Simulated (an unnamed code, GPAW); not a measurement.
## Energy-loss spectra of CdClF (model structure) at finite momentum

What would EELS show for CdClF (model structure) at finite q? The structure is a model built here, which may or may not match a known phase. The cell is first relaxed with the unnamed code.

Method: DFT, LDA, plane-wave PAW (GPAW data sets), scalar-relativistic, RPA, finite momentum transfer, in GPAW 26.7.0.

## 1. The structure

The cell holds 3 atoms: 1 Cd, 1 Cl and 1 F. Cell: a = 3.636 Å, b = 3.634 Å, c = 28.785 Å, α = 90.0°, β = 90.0°, γ = 89.9°. The Cl of the upper face replaced by F in a single layer of CdCl2. Vacuum lies along c. The height across the vacuum is the one that the program set for its solve, not the one typed.

## 2. Relaxation

The structure was built or cut out here, so it is relaxed before any spectrum is computed.

This step: DFT, LDA, plane-wave PAW, default files, scalar-relativistic, relaxation (unnamed code).

input.yaml

```yaml
crystal:
  lattice:
    - [3.63637127, 0.0, 0.0]
    - [0.0057905, 3.63354319, 0.0]
    - [0.0, 0.0, 18.82076046]
  atoms:
    - { symbol: Cd, position: [0.00858746, 0.49800599, 0.50010689] }
    - { symbol: Cl, position: [0.0, 0.0, 0.4337837] }
    - { symbol: F, position: [0.50758646, 0.51474692, 0.5662163] }
  periodic: [true, true, false]
kpoints:
  mp_grid: { grid: [6, 6, 1] }
scf:
  occupations: { method: fermi_dirac, width: 0.05 }
hamiltonian:
  xc: lda
output:
  forces: true
  stress: true
relax:
  f_tol: 0.02
  max_steps: 50
  cell: {}
```

Launch:

```bash
$ dft run input.yaml --threads 1 --pin off --max-ram 4096MiB --backend cpu --events-out ev --progress --plain --runs-dir out
```

Numbers of over 12 decimals in the logs are rounded to 6 here.

Log:

```text
[...]
F+E_penalty+E_count = -9956.94167738 eV   max|allowed force component| = 1.497e-2 eV/Å   (the final SCF, on the basis selected at the relaxed cell)
  cell:  # Å, volume = 414.3092 Å³
    - [3.626774, 0.00318627, 0]
    - [0.008959, 3.968618, 0]
    - [0, 0, 28.784964]
  atoms:
    - { symbol: Cd, position: [0.00861453, 0.505651, 0.330984] }
    - { symbol: Cl, position: [-0.000311228, 0.00485333, 0.282448] }
    - { symbol: F, position: [0.507871, 0.502249, 0.367397] }
[key lines of the parts left out:]
SCF converged after 7 iterations
Free energy (F): -9956.941677 eV
Fermi energy:    -6.267980 eV
P = ½ c Tr σ = 0.0365 N/m
```

It took 1.7 min on 1 thread of Arm Neoverse V2, shared host; peak memory 0.49 GiB.

With the open boundary the program solves in a cell lengthened to 28.8 Å along the normal; volumes below are of that cell.

Relaxation path:

```
step  energy less that of the first step (eV)  largest force component (eV/Å)  volume (Å³)
   1                                   0.0000                          4.0296       380.33
   2                                  -0.5608                          1.0023       392.89
   3                                  -0.6160                          0.2028       397.23
   4                                  -0.6213                          0.0189       400.54
   5                                  -0.6216                          0.0422       402.54
   6                                  -0.6216                          0.0295       404.66
   7                                  -0.6215                          0.0077       405.24
  8*                                  -0.6377                          0.0087       405.24
   9                                  -0.6386                          0.0227       411.02
  10                                  -0.6379                          0.0150       414.31
 11*                                  -0.6411                          0.0150       414.31
```

Relaxation steps marked * repeat the geometry before them on a plane-wave basis chosen anew for their cell, so energy and pressure can jump there.

```
cell as run  before  after  change
      a (Å)   3.636  3.627  -0.3 %
      b (Å)   3.634  3.969  +9.2 %
      γ (°)   89.91  89.82  -0.1 %
```

The atoms that moved most (Å, along periodic axes as changes of fractional coordinates times the final cell, across vacuum about the mean position):

```
atom      dx      dy      dz  length
 Cd1   0.000   0.030   0.115   0.119
  F3   0.001  -0.050  -0.081   0.095
 Cl2  -0.001   0.019  -0.034   0.039
```

The relaxed structure:

```
Cd Cl F
1.0
     3.62677    0.00319    0.00000
     0.00896    3.96862    0.00000
     0.00000    0.00000   28.78496
Cd Cl F
1 1 1
Direct
  0.00861 0.50565 0.33098
  0.99969 0.00485 0.28245
  0.50787 0.50225 0.36740
```

The relaxation ends with a largest force component of 0.015 eV/Å.

## 3. Ground state

First the ground state: is it a metal or has it a gap?

This step: DFT, LDA, plane-wave PAW (GPAW data sets), scalar-relativistic, ground state (GPAW 26.7.0).

The cell differs from the one that the last finished run ended in (c 28.785 → 18.821 Å).

gs.py

```python
from ase import Atoms
from ase.dft.bandgap import bandgap
from gpaw import GPAW, PW, FermiDirac

atoms = Atoms(['Cd', 'Cl', 'F'],
              cell=[[3.626773755800, 0.003186265400, 0.000000000000],
                    [0.008959004400, 3.968617502200, 0.000000000000],
                    [0.000000000000, 0.000000000000, 18.820760460000]],
              scaled_positions=[[0.008614528400, 0.505650545500, 0.509270677800],
                                [0.999688771500, 0.004853327600, 0.435038052500],
                                [0.507870620100, 0.502249036900, 0.564961947500]],
              pbc=[True, True, False])
atoms.calc = GPAW(mode=PW(400), xc='LDA', kpts={'size': (6, 6, 1), 'gamma': True},
                  occupations=FermiDirac(0.05), maxiter=150, txt='gs.txt')
print('energy (eV)', atoms.get_potential_energy())
print('Fermi level (eV)', atoms.calc.get_fermi_level())
print('valence electrons', atoms.calc.get_number_of_electrons())
print('gap (eV)', bandgap(atoms.calc, output=None)[0])
print('direct gap (eV)', bandgap(atoms.calc, direct=True, output=None)[0])
atoms.calc.write('gs.gpw')
```

Launch:

```bash
$ OMP_NUM_THREADS=1 python gs.py
```

Log:

```text
__  _  _
 | _ |_)|_||  |
 |__||  | ||/\| - 26.7.0

Versions:
  Python: 3.12.14
  ASE:    3.29.0
  Numpy:  2.5.5
  Scipy:  1.18.1
  Libxc:  7.0.0

Input parameters:
  mode=PW(ecut=400.0),
  kpts=MonkhorstPack(size=(6, 6, 1), gamma=True),
  maxiter=150,
  occupations=Occupations(name='fermi-dirac', width=0.05, fixmagmom=False),
  xc=XC(name='LDA')

Diagonalizing LCAO Hamiltonian
Converting LCAO to pw mode

             F
[...]
|         15 |         1.704 |     0.000 |
|         16 |         2.044 |     0.000 |

Gap: 3.097 eV
Transition (v -> c):
  (s=0, k=3, n=12, [0.00, 0.50, 0.00]) -> (s=0, k=0, n=13, [0.00, 0.00, 0.00])
Direct/indirect transitions are different
Direct gap: 3.173 eV
Transition at: (s=0, k=0, n=12, [0.00, 0.00, 0.00])
vacuum-level: 2.027  # V

--- standard output ---
energy (eV) -9.085891
Fermi level (eV) -4.248252
valence electrons 26.0
gap (eV) 3.096925
direct gap (eV) 3.173355
[key lines of the parts left out:]
Converged in 10 steps
Free energy:      -9.085891
dipole moment: (2.044072, -14.433779, -0.007838)  # |e|*Ang
```

Read-outs, printed or worked out from the files:

| Item | Value |
| --- | --- |
| energy | -9.086 eV |
| Fermi energy | -4.248 eV |
| gap on the k-mesh | 3.097 eV |
| direct gap on the mesh | 3.173 eV |
| electrons | 26 |

There is a gap, 3.10 eV on this mesh (points off the mesh can give less).

## 4. Bands for the response

At the fixed density, many empty bands are solved on the mesh of the response, since the spectrum sums over them.

This step: DFT, LDA, plane-wave PAW (GPAW data sets), scalar-relativistic, bands at fixed density (GPAW 26.7.0).

nscf.py

```python
from ase.dft.bandgap import bandgap
from gpaw import GPAW, FermiDirac

calc = GPAW('gs.gpw').fixed_density(kpts={'size': (17, 16, 1), 'gamma': True}, nbands=61, convergence={'bands': 55},
                                    occupations=FermiDirac(0.001), txt='nscf.txt')
print('gap (eV)', bandgap(calc, output=None)[0])
print('direct gap (eV)', bandgap(calc, direct=True, output=None)[0])
print('top band over the Fermi level (eV)', min(calc.get_eigenvalues(kpt=k)[54] for k in range(len(calc.get_ibz_k_points()))) - calc.get_fermi_level())
calc.write('full.gpw', mode='all')
```

Launch:

```bash
$ OMP_NUM_THREADS=1 python nscf.py
```

Log:

```text
Diagonalizing LCAO Hamiltonian
Converting LCAO to pw mode
convergence criteria:
- Maximum integral of absolute [eigenst]ate change: 4e-08 eV^2 / valence electron
maximum number of iterations: 150

SCF iterations
|iter     |      energy | eigst |  dens |
|iter:   1||             | +3.51 |       |
|iter:   2||             | +2.12 |       |
|iter:   3||             | +1.13 |       |
[...]
|iter:  12||             | -6.38 |       |
|iter:  13||             | -6.95 |       |
|iter:  14||             | -7.46c|       |
SCF steps: 14
  __  _  _
 | _ |_)|_||  |
 |__||  | ||/\| - 26.7.0

Versions:
  Python: 3.12.14
  ASE:    3.29.0
  Numpy:  2.5.5
  Scipy:  1.18.1
  Libxc:  7.0.0

Input parameters:
  mode=PW(ecut=400.0),
  convergence={'bands': 55},
  gpts=array([18, 20, 90]),
  kpts=MonkhorstPack(size=(17, 16, 1), gamma=True),
  maxiter=150,
  nbands=61,
  occupations=Occupations(name='fermi-dirac', width=0.001, fixmagmom=False),
  parallel={},
  xc=XC(name='LDA')

--- standard output ---
gap (eV) 3.096925
direct gap (eV) 3.173355
top band over the Fermi level (eV) 19.317297
```

## 5. Loss at finite momentum

At finite momentum transfer the loss function −Im 1/ε shows plasmons and single-particle transitions.

This step: DFT, LDA, plane-wave PAW (GPAW data sets), scalar-relativistic, RPA, finite momentum transfer (GPAW 26.7.0).

eels.py

```python
import numpy as np
from gpaw.response.df import DielectricFunction

df = DielectricFunction('full.gpw', frequencies={'type': 'nonlinear', 'domega0': 0.03, 'omega2': 8},
                        ecut=50,
                        eta=0.1,
                        nbands=55,
                        truncation='2D',
                        txt='df.txt')
for i, q_c in enumerate([[0.0000000000, 0.0625000000, 0.0000000000], [0.0000000000, 0.1875000000, 0.0000000000], [0.0000000000, 0.3125000000, 0.0000000000], [0.0000000000, 0.5000000000, 0.0000000000], [0.0000000000, 0.7500000000, 0.0000000000], [0.0000000000, 1.0000000000, 0.0000000000]]):
    df.get_eels_spectrum(xc='RPA', q_c=np.array(q_c), filename=f'eels_{i}.csv')
```

Launch:

```bash
$ OMP_NUM_THREADS=1 python eels.py
```

Log:

```text
Using integrator: PointIntegrator
NonLinearFrequencyDescriptor(from 0.000 to 43.551 eV, 447 points)
Nonperiodic BCs:  [False False  True]
Using integrator: PointIntegrator
NonLinearFrequencyDescriptor(from 0.000 to 43.551 eV, 447 points)
Nonperiodic BCs:  [False False  True]

Calculating chi0 body with:
    Ground state adapter containing:
    Number of spins: 1
    Number of kpoints: 272
    Number of irreducible kpoints: 137
    Number of completely occupied states: 13
    Number of partially occupied states: 13

    Linear response parametrization:
    q_c: [0.0, 0.0625, 0.0]
    Number of frequency points: 447
    Planewave cutoff: 50.0
    Number of bands: 55
    Number of planewaves: 209
    Broadening (eta): 0.1

Integrating chi0 body.

Symmetries of q_c:
    Direct symmetries (Uq -> q): 1
    Indirect symmetries (TUq -> q): 0
In total 1 allowed symmetries.

  ( 1  0  0)
  ( 0  1  0)
  ( 0  0  1)

272 groups of equivalent kpoints. 0.0% reduction.

Integral kind: spectral function
```

Read-outs, printed or worked out from the files:

- centre of weight of the strongest loss peak in the window: 11.22 eV

The loss function −Im 1/ε(q,E) has structure finer than the step of the table below, so its rows give means over 1 eV, whole bins alone (the curve runs from 0 to 19.2 eV). Peaks (eV: height): q = 0.10 Å⁻¹ 6.1: 0.347, 9.3: 0.559, 11.2: 0.562, 13.6: 0.433; q = 0.30 Å⁻¹ 9.2: 0.327, 12.1: 0.444, 13.8: 0.353, 17.7: 0.271; q = 0.49 Å⁻¹ 9.8: 0.192, 12.3: 0.323, 14.6: 0.291, 17.8: 0.256; q = 0.79 Å⁻¹ 12.3: 0.208, 14.0: 0.205, 16.3: 0.185, 17.8: 0.205; q = 1.19 Å⁻¹ 14.6: 0.136, 16.3: 0.134.

The momentum lies along (0.00, 1.00, 0.00); shown as far as the bands summed reach, 19 eV; for a sheet the height is as the program scales it. Loss function −Im 1/ε(q,E) against energy loss; means over each step:

```
energy loss (eV)  q = 0.10 Å⁻¹  q = 0.30 Å⁻¹  q = 0.49 Å⁻¹  q = 0.79 Å⁻¹  q = 1.19 Å⁻¹
               1       0.00120        5.5e-4        3.4e-4        2.2e-4        1.4e-4
               2       0.00302       0.00132        7.9e-4        4.9e-4        3.1e-4
               3       0.00901       0.00315       0.00171       0.00105        6.5e-4
               4         0.131        0.0375        0.0113       0.00569       0.00441
               5         0.205        0.0900        0.0558        0.0276        0.0135
               6         0.276         0.121        0.0737        0.0467        0.0264
               7         0.289         0.134        0.0827        0.0454        0.0346
               8         0.274         0.127        0.0808        0.0589        0.0324
               9         0.486         0.242         0.146         0.102        0.0570
              10         0.390         0.244         0.170        0.0900        0.0583
              11         0.460         0.246         0.155        0.0954        0.0578
              12         0.501         0.386         0.269         0.165        0.0922
              13         0.340         0.298         0.241         0.167        0.0975
              14         0.381         0.342         0.273         0.196         0.124
              15         0.300         0.309         0.252         0.172         0.129
              16         0.227         0.253         0.226         0.169         0.120
              17         0.218         0.225         0.207         0.164         0.113
              18         0.214         0.248         0.242         0.198         0.126
```

## 6. Summary of results

| Quantity | Value |
| --- | --- |
| centre of weight of the strongest loss peak in the window (loss at finite momentum, q = 0.10 per Å) | 11.2 eV |

At q = 0.10 Å⁻¹ the loss function has distinct maxima near 6.1 eV, 9.3 eV, 11.2 eV and 13.6 eV. Heights and fine structure depend on the k-mesh and the broadening typed. The window ends at 19 eV, and stronger loss can lie above it. Excitons are missing, and the LDA gap shifts the onset of loss.

[Machine, clock and banner lines and Python warnings are left out of the logs.]

[Logs are printed without paths, hosts, clocks, repeated set-up lines and the standing remarks that a program may print on its own settings, such as how far it seeks lower states.]

[Hosts, paths, dates, database ids (printed as entryN), source tags and the programs' standing remarks are cut or masked in the printed files.]
